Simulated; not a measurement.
**Si (Fd-3m): C_Si, q = 0**

Wanted: the geometry of C_Si at charge 0 in Si (Fd-3m), and the states that it brings. We take a cell of 64 host atoms with 1 Si taken out and 1 C put in.

Main program and level: unnamed code; plane-wave PAW DFT, PBE; relaxation and single points of a defect supercell.

### Step 1. The structure

The cell holds 64 atoms: 63 Si and 1 C. Cell: a = 10.940 Å, b = 10.940 Å, c = 10.940 Å, α = 90.0°, β = 90.0°, γ = 90.0°. It derives from Si (space group Fd-3m). Nearest the centre at fractional (0.500, 0.500, 0.500): C57 at 0.00 Å, Si16 at 2.37 Å, Si38 at 2.37 Å, Si23 at 2.37 Å, Si61 at 2.37 Å, Si28 at 3.87 Å, Si19 at 3.87 Å, Si12 at 3.87 Å.

As a file:

```xyz
64
Lattice="10.9396 0.0000 0.0000 0.0000 10.9396 0.0000 0.0000 0.0000 10.9396" Properties=species:S:1:pos:R:3 pbc="T T T"
Si    0.0000    0.0000    0.0000
Si    0.0000    2.7349    2.7349
Si    2.7349    0.0000    2.7349
Si    2.7349    2.7349    0.0000
Si    1.3674    1.3674    1.3674
Si    1.3674    4.1023    4.1023
Si    4.1023    1.3674    4.1023
Si    4.1023    4.1023    1.3674
Si    0.0000    0.0000    5.4698
Si    0.0000    2.7349    8.2047
Si    2.7349    0.0000    8.2047
Si    2.7349    2.7349    5.4698
Si    1.3674    1.3674    6.8372
Si    1.3674    4.1023    9.5721
Si    4.1023    1.3674    9.5721
Si    4.1023    4.1023    6.8372
Si    0.0000    5.4698    0.0000
Si    0.0000    8.2047    2.7349
Si    2.7349    5.4698    2.7349
Si    2.7349    8.2047    0.0000
Si    1.3674    6.8372    1.3674
Si    1.3674    9.5721    4.1023
Si    4.1023    6.8372    4.1023
Si    4.1023    9.5721    1.3674
Si    0.0000    5.4698    5.4698
Si    0.0000    8.2047    8.2047
Si    2.7349    5.4698    8.2047
Si    2.7349    8.2047    5.4698
Si    1.3674    6.8372    6.8372
Si    1.3674    9.5721    9.5721
Si    4.1023    6.8372    9.5721
Si    4.1023    9.5721    6.8372
Si    5.4698    0.0000    0.0000
Si    5.4698    2.7349    2.7349
Si    8.2047    0.0000    2.7349
Si    8.2047    2.7349    0.0000
Si    6.8372    1.3674    1.3674
Si    6.8372    4.1023    4.1023
Si    9.5721    1.3674    4.1023
Si    9.5721    4.1023    1.3674
Si    5.4698    0.0000    5.4698
Si    5.4698    2.7349    8.2047
Si    8.2047    0.0000    8.2047
Si    8.2047    2.7349    5.4698
Si    6.8372    1.3674    6.8372
Si    6.8372    4.1023    9.5721
Si    9.5721    1.3674    9.5721
Si    9.5721    4.1023    6.8372
Si    5.4698    5.4698    0.0000
Si    5.4698    8.2047    2.7349
Si    8.2047    5.4698    2.7349
Si    8.2047    8.2047    0.0000
Si    6.8372    6.8372    1.3674
Si    6.8372    9.5721    4.1023
Si    9.5721    6.8372    4.1023
Si    9.5721    9.5721    1.3674
C     5.4698    5.4698    5.4698
Si    5.4698    8.2047    8.2047
Si    8.2047    5.4698    8.2047
Si    8.2047    8.2047    5.4698
Si    6.8372    6.8372    6.8372
Si    6.8372    9.5721    9.5721
Si    9.5721    6.8372    9.5721
Si    9.5721    9.5721    6.8372
```

Known beforehand: the electronic dielectric constant, 12.98, and the static one, 12.98, from a response run on this crystal (DFPT, PBE) at that run's own cell.

The cell's shortest repeat is 10.9 Å.

The run is spin-polarised, with the moment locked to 2 μB.

### Step 2. Relaxation, PBE

Random displacements of about 0.05 Å break the site symmetry at the start, so that the relaxation can reach a distorted minimum if there is one. Forces are taken at the zone centre alone. The moment is locked at 2 μB to get this spin state; other moments, where tried, are runs of their own.

q0_M2.relax_smeared/input.yaml reads:

```yaml
crystal:
  lattice:
    - [5.46978413, 0.0, 0.0]
    - [0.0, 5.46978413, 0.0]
    - [0.0, 0.0, 5.46978413]
  atoms:
    - { symbol: Si, position: [0.0, 0.0, 0.0] }
    - { symbol: Si, position: [0.0, 0.5, 0.5] }
    - { symbol: Si, position: [0.5, 0.0, 0.5] }
    - { symbol: Si, position: [0.5, 0.5, 0.0] }
    - { symbol: Si, position: [0.25, 0.25, 0.25] }
    - { symbol: Si, position: [0.25, 0.75, 0.75] }
    - { symbol: Si, position: [0.75, 0.25, 0.75] }
    - { symbol: Si, position: [0.75, 0.75, 0.25] }
  supercell: [2, 2, 2]
  defects: [{ substitution: { at: 56, symbol: C } }]
basis:
  ecutwfc: 420
  xc_grid: 2
hamiltonian:
  xc: pbe
kpoints:
  mp_grid: { grid: [1, 1, 1] }
magnetization:
  spin_polarized: true
  initial_magnetization: 2
  spin_locking: { lock_magnetization: hard }
scf:
  occupations: { method: fermi_dirac, width: 0.01 }
  max_iter: 60
output:
  forces: true
  charged_corrections: { epsilon: 12.98, static_epsilon: 12.98 }
relax:
  f_tol: 0.01
  max_steps: 80
  random_displacement: { amplitude: 0.05, seed: 558 }
checkpoint:
  write: "../q0_M2.relax_smeared.run"
  compress: false
  write_wavefunctions: true
  write_every: 100000
```

On the command line:

```bash
> dft run input.yaml --threads 4 --pin off --max-ram 9420MiB --backend cpu --events-out ev --progress --plain --runs-dir out
```

Numbers of over 12 decimals in the logs are rounded to 6 here.

Log:

```text
[... repeated set-up lines and file paths are left out, and long positions are rounded to six places ...]
Engine: dft, aarch64-unknown-linux-gnu
Pseudopotentials: kind: paw
Pseudopotential: Si, paw, valence charge 4, recommended cutoff 420 eV (normal), Si.paw
Pseudopotential: C, paw, valence charge 4, recommended cutoff 420 eV (normal), C.paw
Functional definition: PBE
  parameter kappa = 0.804
  parameter beta = 0.066725
  exchange = pbe_x(kappa = kappa, mu = beta*pi^2/3)
  correlation = pbe_c(beta = beta)
Crystal: 64 atoms, lattice volume = 1309.184 Å³
Basis set: ecut = 420 eV, 25677 PW (Γ), exchange–correlation on 150×150×150 points (8 copies of the dense FFT grid, shifted against one another)
Bands: 193, of which v1, the nominal top of the filled ones, is band 128 counted from 1 (127 counted from 0)
Symmetry: 1 space group operations
k-points: 1
Non-local potential: Si, projectors of the file, l = 0: 2, l = 1: 2, l = 2: 2
Non-local potential: C, projectors of the file, l = 0: 2, l = 1: 2, l = 2: 1
PAW form: soft (Blöchl's): semilocal exchange-correlation on the pseudo side does not see the compensation charge
PAW one-centre angular grid: Si, 110 points (default); XC on 64 Gauss nodes
PAW one-centre angular grid: C, 110 points (default); XC on 64 Gauss nodes
Initial density: superposition of atomic densities (chi_scale 0.1, normalization cell, long waves kept (reshape's long-wave potential 0.19 eV rms))
Starting moments: Σ|m| = 2 μB on 64 of 64 sites
Initial wavefunctions: pseudopotential atomic-orbital guess
Functional: x = pbe(κ = 0.804, μ = 0.219515), c = pbe(β = 0.066725)
SCF iter   1: F=—  HF=-40301.519615 eV  |F-HF|=—  |Δ(HF+E_count)|=         —  Δρ=2.33e-2 (↑2.33e-2 ↓2.33e-2)  dr2=2.87e1  dr2_m=1.28e-2  M=2.000 μB ∫|m|=2.000 μB  β_m=0.30  ethr=3.10e-3  ⟨swp⟩=7.0  Hψ=1936  notcnv=0  defer=42
preconditioner: auto → Resta (q_TF=auto, 2.079 Å⁻¹)  ε∞=5.2  [insulator: Δε(μ)=0.036 eV  Ē_g=7.977 eV  σ=0.010 eV  W_gap=0.71  n_scr=202 (ndim 8)  ℏωp=16.4 eV  f_vac=0.000  D(μ)=27.23/eV (n_scr^D=170)  ε∞_Penn≈5.2]
spin=Collinear: Resta preconditioning applied to the charge; magnetization (m = ρ↑ − ρ↓) channel mixes plain (no charge-response kernel on spin).
SCF iter   2: F=—  HF=-40298.719352 eV  |F-HF|=—  |Δ(HF+E_count)|=    2.80e0  Δρ=1.75e-2 (↑1.75e-2 ↓1.74e-2)  dr2=1.54e1  dr2_m=5.98e-3  M=2.000 μB ∫|m|=2.003 μB  β_m=0.65  ethr=3.10e-3  ⟨swp⟩=1.0  Hψ=444  notcnv=0  defer=44
SCF iter   3: F=—  HF=-40295.730453 eV  |F-HF|=—  |Δ(HF+E_count)|=    2.99e0  Δρ=4.91e-3 (↑4.80e-3 ↓4.91e-3)  dr2=2.82e0  dr2_m=1.48e-3  M=2.000 μB ∫|m|=2.053 μB  β_m=0.55  ethr=3.10e-3  ⟨swp⟩=2.0  Hψ=514  notcnv=0  defer=44
SCF iter   4: F=—  HF=-40295.401808 eV  |F-HF|=—  |Δ(HF+E_count)|=   3.29e-1  Δρ=1.20e-3 (↑1.20e-3 ↓1.18e-3)  dr2=9.40e-2  dr2_m=6.46e-5  M=2.000 μB ∫|m|=2.062 μB  β_m=0.65  ethr=1.10e-3  ⟨swp⟩=2.5  Hψ=677  notcnv=0  defer=108
SCF iter   5: F=—  HF=-40295.465803 eV  |F-HF|=—  |Δ(HF+E_count)|=   6.40e-2  Δρ=5.30e-4 (↑5.30e-4 ↓5.29e-4)  dr2=1.63e-2  dr2_m=6.80e-6  M=2.000 μB ∫|m|=2.064 μB  β_m=0.83  ethr=3.67e-5  ⟨swp⟩=3.0  Hψ=539  notcnv=0  defer=108
SCF iter   6: F=—  HF=-40295.490911 eV  |F-HF|=—  |Δ(HF+E_count)|=   2.51e-2  Δρ=7.93e-5 (↑7.89e-5 ↓7.93e-5)  dr2=5.72e-4  dr2_m=5.07e-7  M=2.000 μB ∫|m|=2.065 μB  β_m=0.86  ethr=6.38e-6  ⟨swp⟩=2.5  Hψ=566  notcnv=0  defer=108
SCF iter   7: F=—  HF=-40295.491032 eV  |F-HF|=—  |Δ(HF+E_count)|=   1.21e-4  Δρ=2.00e-5 (↑2.00e-5 ↓1.99e-5)  dr2=3.21e-5  dr2_m=4.57e-8  M=2.000 μB ∫|m|=2.065 μB  β_m=0.90  ethr=2.24e-7  ⟨swp⟩=2.0  Hψ=647  notcnv=0  defer=108
SCF iter   8: F=—  HF=-40295.491078 eV  |F-HF|=—  |Δ(HF+E_count)|=   4.65e-5  Δρ=5.07e-6 (↑5.07e-6 ↓4.94e-6)  dr2=3.12e-6  dr2_m=4.96e-9  M=2.000 μB ∫|m|=2.065 μB  β_m=0.89  ethr=1.26e-8  ⟨swp⟩=2.0  Hψ=535  notcnv=0  defer=108
SCF iter   9: F=-40295.491080 eV  HF=-40295.491080 eV  |F-HF|=1.05e-7  |Δ(HF+E_count)|=   2.09e-6  Δρ=1.38e-6 (↑1.38e-6 ↓1.30e-6)  dr2=2.01e-7  dr2_m=7.99e-10  M=2.000 μB ∫|m|=2.065 μB  ethr=9.77e-10  ⟨swp⟩=4.0  Hψ=901  notcnv=0
SCF 1 converged in 9 iterations: F = -40295.491080 eV  dr2 = 2.01e-7
  greatest PAW one-centre occupation: 0.688 electrons in one spin orbital (limit 2), on the C atom at site 56 (counted from 0), in its partial waves of l = 0
relax step   1: F+E_penalty+E_count = -40295.49108043 eV  Δ(F+E_penalty+E_count) = +0.000e0 eV  max|allowed force component| = 1.706e0 eV/Å  Δτ_max = 0.0000 Å  (9 SCF iters, dr2 threshold 2.50e-6 eV, accepted)
[... the SCF cycles and remarks between the steps are left out from here to the last step ...]
relax step   2: F+E_penalty+E_count = -40297.62564928 eV  Δ(F+E_penalty+E_count) = -2.135e0 eV  max|allowed force component| = 8.710e-1 eV/Å  Δτ_max = 0.1949 Å  (6 SCF iters, dr2 threshold 1.00e-4 eV, accepted)
relax step   3: F+E_penalty+E_count = -40298.18592034 eV  Δ(F+E_penalty+E_count) = -5.603e-1 eV  max|allowed force component| = 3.840e-1 eV/Å  Δτ_max = 0.1400 Å  (6 SCF iters, dr2 threshold 4.74e-5 eV, accepted)
relax step   4: F+E_penalty+E_count = -40298.24541784 eV  Δ(F+E_penalty+E_count) = -5.950e-2 eV  max|allowed force component| = 9.463e-2 eV/Å  Δτ_max = 0.0785 Å  (6 SCF iters, dr2 threshold 2.87e-5 eV, accepted)
relax step   5: F+E_penalty+E_count = -40298.21592273 eV  Δ(F+E_penalty+E_count) = +2.950e-2 eV  max|allowed force component| = 1.624e-1 eV/Å  Δτ_max = 0.0237 Å  (7 SCF iters, dr2 threshold 5.60e-7 eV, rejected (line search))
relax step   6: F+E_penalty+E_count = -40298.24864569 eV  Δ(F+E_penalty+E_count) = -3.228e-3 eV  max|allowed force component| = 7.814e-3 eV/Å  Δτ_max = 0.0118 Å  (8 SCF iters, accepted)
SCF iter   1: F=—  HF=-40298.249361 eV  |F-HF|=—  |Δ(HF+E_count)|=         —  Δρ=2.05e-5 (↑2.01e-5 ↓2.05e-5)  dr2=1.93e-5  dr2_m=7.61e-8  M=2.000 μB ∫|m|=2.100 μB  β_m=0.30  ethr=7.90e-8  ⟨swp⟩=4.5  Hψ=897  notcnv=0  defer=107
SCF iter   2: F=—  HF=-40298.248695 eV  |F-HF|=—  |Δ(HF+E_count)|=   6.66e-4  Δρ=1.46e-5 (↑1.43e-5 ↓1.46e-5)  dr2=8.64e-6  dr2_m=4.38e-8  M=2.000 μB ∫|m|=2.100 μB  β_m=0.62  ethr=7.55e-9  ⟨swp⟩=1.0  Hψ=444  notcnv=0  defer=107
SCF iter   3: F=—  HF=-40298.248694 eV  |F-HF|=—  |Δ(HF+E_count)|=   8.21e-7  Δρ=3.07e-6 (↑3.07e-6 ↓3.01e-6)  dr2=4.54e-7  dr2_m=4.30e-9  M=2.000 μB ∫|m|=2.100 μB  β_m=0.64  ethr=3.38e-9  ⟨swp⟩=2.0  Hψ=485  notcnv=0  defer=107
iter 4 did not close the SCF: its close was put off for a magnetic moment that had not settled (scf_convergence_deferred on its scf_iter line)
SCF iter   4: F=-40298.248694 eV  HF=-40298.248694 eV  |F-HF|=4.69e-9  |Δ(HF+E_count)|=   2.88e-9  Δρ=7.18e-7 (↑7.18e-7 ↓6.92e-7)  dr2=3.33e-8  dr2_m=7.64e-10  M=2.000 μB ∫|m|=2.100 μB  β_m=0.71  ethr=3.91e-11  ⟨swp⟩=5.0  Hψ=1168  notcnv=0
SCF iter   5: F=-40298.248694 eV  HF=-40298.248694 eV  |F-HF|=1.22e-9  |Δ(HF+E_count)|=   6.46e-9  Δρ=2.50e-7 (↑2.50e-7 ↓2.13e-7)  dr2=3.43e-9  dr2_m=1.46e-10  M=2.000 μB ∫|m|=2.100 μB  ethr=1.30e-11  ⟨swp⟩=1.0  Hψ=932  notcnv=0
SCF 7 converged in 5 iterations: F = -40298.248694 eV  dr2 = 3.43e-9
relax step   7: F+E_penalty+E_count = -40298.24869448 eV  Δ(F+E_penalty+E_count) = -4.879e-5 eV  max|allowed force component| = 3.513e-3 eV/Å  Δτ_max = 0.0012 Å  (5 SCF iters, accepted)
NSCF: frozen V_eff on 1 k-points
the band table was solved once a step of the walk had ended and its energy, with any forces and stress, was formed, with the checks that follow a solve (2143 applications of the Hamiltonian). They found nothing against the state; [...]
SCF converged after 5 iterations
Magnetization: 2.0000 μB (129.0000 up, 127.0000 down)
Absolute magnetization: 2.1042 μB (∫|ρ↑−ρ↓|, with the PAW one-centre terms)
Spin contamination: 0.0014 ħ² per cell (⟨S²⟩ above its minimum at these occupations)
Per-site moments (μB) at R_I (Å): [(0.00896115, 0.976209), (0.00884175, 0.974889), (0.00905046, 0.974844), [... 61 left out ...]
Free energy (F): -40298.248694 eV
Harris-Foulkes:  -40298.248694 eV  (|F-HF|=1.22e-9)
Internal energy: -40298.247891 eV  (E = F + TS)
E sigma→0 (E₀):  -40298.248293 eV
Entropy (-TS):   -0.000803 eV (-0.013 meV/atom)
Fermi energy:    6.279830 (↑ 6.577698, ↓ 6.011018) eV
--- Per-component energies (eV) ---
  E_band       = 251.234732
  E_kinetic    = 2612.846774
  E_local      = -1958.512143  (includes V_loc(G=0)·N_el)
  E_nonlocal   = 1645.493714
  E_hartree    = 549.550390
  E_xc         = -3509.791665
  E_vxc        = -2985.267639  (∫ρ·V_xc dr)
  E_paw        = -32403.886361  (= ΣΔE_a)
  E_vpaw       = -162.427348  (= ΣTr[D̂ρ^β])
  E_aug_tail   = 0.000396  (compensation charges beyond the density's cutoff)
  E_ewald      = -7233.948997
  E_smearing   = -0.000803  (= −TS)
  E_closure    = -0.000000  (closes the sum)
  Σ components = -40298.248694   (vs F -40298.248694, Δ=0.00e0)
--- Forces (eV/Å), atoms counted from 1 ---
  atom   1  Si     0.00038582     0.00019200     0.00007572
  atom   2  Si     0.00004445     0.00001490    -0.00025034
  [... 9 atoms left out ...]
  atom  12  Si     0.00020065     0.00039991     0.00051470
  [... 3 atoms left out ...]
  atom  16  Si     0.00018800    -0.00068453    -0.00006059
  [... 2 atoms left out ...]
  atom  19  Si     0.00094810     0.00000767     0.00068420
  [... 3 atoms left out ...]
  atom  23  Si     0.00278253    -0.00264343     0.00169237
  [... 4 atoms left out ...]
  atom  28  Si     0.00015006     0.00008430     0.00034477
  [... 9 atoms left out ...]
  atom  38  Si     0.00050281    -0.00059031    -0.00081671
  [... 3 atoms left out ...]
  atom  42  Si     0.00027003    -0.00026922    -0.00071650
  [... 1 atom left out ...]
  atom  44  Si     0.00000830    -0.00014545     0.00022335
  [... 12 atoms left out ...]
  atom  57  C     -0.00351279     0.00247538    -0.00152808
  [... 3 atoms left out ...]
  atom  61  Si     0.00121061     0.00035536     0.00049578
  [... 3 atoms left out ...]
  max |Σ_I F_I| component: 6.77e-7 eV/Å
--- Band table (eV) ---
  k-point 0 ↑: bands = ["-6.5812", "-5.6274", "-4.7590", "-4.7590", [... 185 left out ...] "10.5477", "10.6493", "10.6494", "10.6510"]
  k-point 0 ↓: bands = ["-6.5063", "-5.5949", "-4.7249", "-4.7249", [... 185 left out ...] "10.5881", "10.6833", "10.6833", "10.6882"]
--- Relaxed structure (7 steps of the walk, 6 accepted, 0 SCFs on fresh bases) ---
  F+E_penalty+E_count = -40298.24869448 eV   max|allowed force component| = 3.513e-3 eV/Å
  atoms:
    - { symbol: Si, position: [-0.000825, 0.000550, 0.000449] }
    - { symbol: Si, position: [-0.001753, 0.250929, 0.250855] }
    [... 9 atoms left out ...]
    - { symbol: Si, position: [0.255761, 0.257053, 0.501181] }
    [... 3 atoms left out ...]
    - { symbol: Si, position: [0.392483, 0.392482, 0.607162] }
    [... 2 atoms left out ...]
    - { symbol: Si, position: [0.255712, 0.501285, 0.256966] }
    [... 3 atoms left out ...]
    - { symbol: Si, position: [0.392436, 0.607281, 0.392370] }
    [... 4 atoms left out ...]
    - { symbol: Si, position: [0.255451, 0.744271, 0.499466] }
    [... 9 atoms left out ...]
    - { symbol: Si, position: [0.606982, 0.392768, 0.392666] }
    [... 3 atoms left out ...]
    - { symbol: Si, position: [0.498447, 0.257081, 0.743916] }
    [... 1 atom left out ...]
    - { symbol: Si, position: [0.742675, 0.257049, 0.499979] }
    [... 12 atoms left out ...]
    - { symbol: C, position: [0.498928, 0.500806, 0.500718] }
    [... 3 atoms left out ...]
    - { symbol: Si, position: [0.607236, 0.607253, 0.607155] }
    [... 3 atoms left out ...]
```

It took 80 s on 4 threads of Arm Neoverse V1, shared host; peak memory 1.7 GiB; 5.2 min of CPU time.

Step by step:

```tsv
step	energy less that of the first step (eV)	largest force component (eV/Å)
1	0.0000	1.7061
2	-2.1346	0.8710
3	-2.6948	0.3840
4	-2.7543	0.0946
5	-2.7248	0.1624
6	-2.7576	0.0078
7	-2.7576	0.0035
```

Relaxation step 5 was tried and not accepted.

The atoms that moved most (Å, from the sites as typed, ahead of the random displacement, the mean shift of all atoms taken out):

```tsv
atom	dx	dy	dz	length
Si61	-0.189	-0.197	-0.197	0.336
Si16	0.197	0.189	-0.197	0.336
Si23	0.196	-0.196	0.189	0.336
Si38	-0.192	0.192	0.192	0.332
Si34	0.002	0.075	0.075	0.106
Si44	-0.075	0.075	-0.002	0.106
Si51	-0.075	-0.002	0.074	0.105
Si59	-0.075	0.012	-0.068	0.102
```

The largest force component ends at 0.0035 eV/Å, within the tolerance of 0.01 eV/Å. The energy fell by 2.76 eV, counted from the randomly displaced start.

Neighbours of C57 at the end:

```tsv
atom	distance (Å)
Si61	2.029
Si16	2.029
Si23	2.029
Si38	2.047
Si27	3.766
Si59	3.766
Si60	3.766
Si58	3.767
Si12	3.767
Si42	3.767
Si50	3.767
Si28	3.767
Si19	3.767
Si44	3.771
Si34	3.771
Si51	3.771
```

(Part 1 of 2 ends here.)

[Logs are printed without paths, hosts, clocks, repeated set-up lines and the standing remarks that a program may print on its own settings, such as how far it seeks lower states.]

[Hosts, paths, dates, database ids (printed as entryN), source tags and the programs' standing remarks are cut or masked in the printed files.]

[A defect's name tells the site on which it was built; relaxed atoms can leave that site.]

[For some hosts the program warned that the k-mesh of the response run may be too coarse for force constants and the static dielectric constant; such warnings are not shown here.]
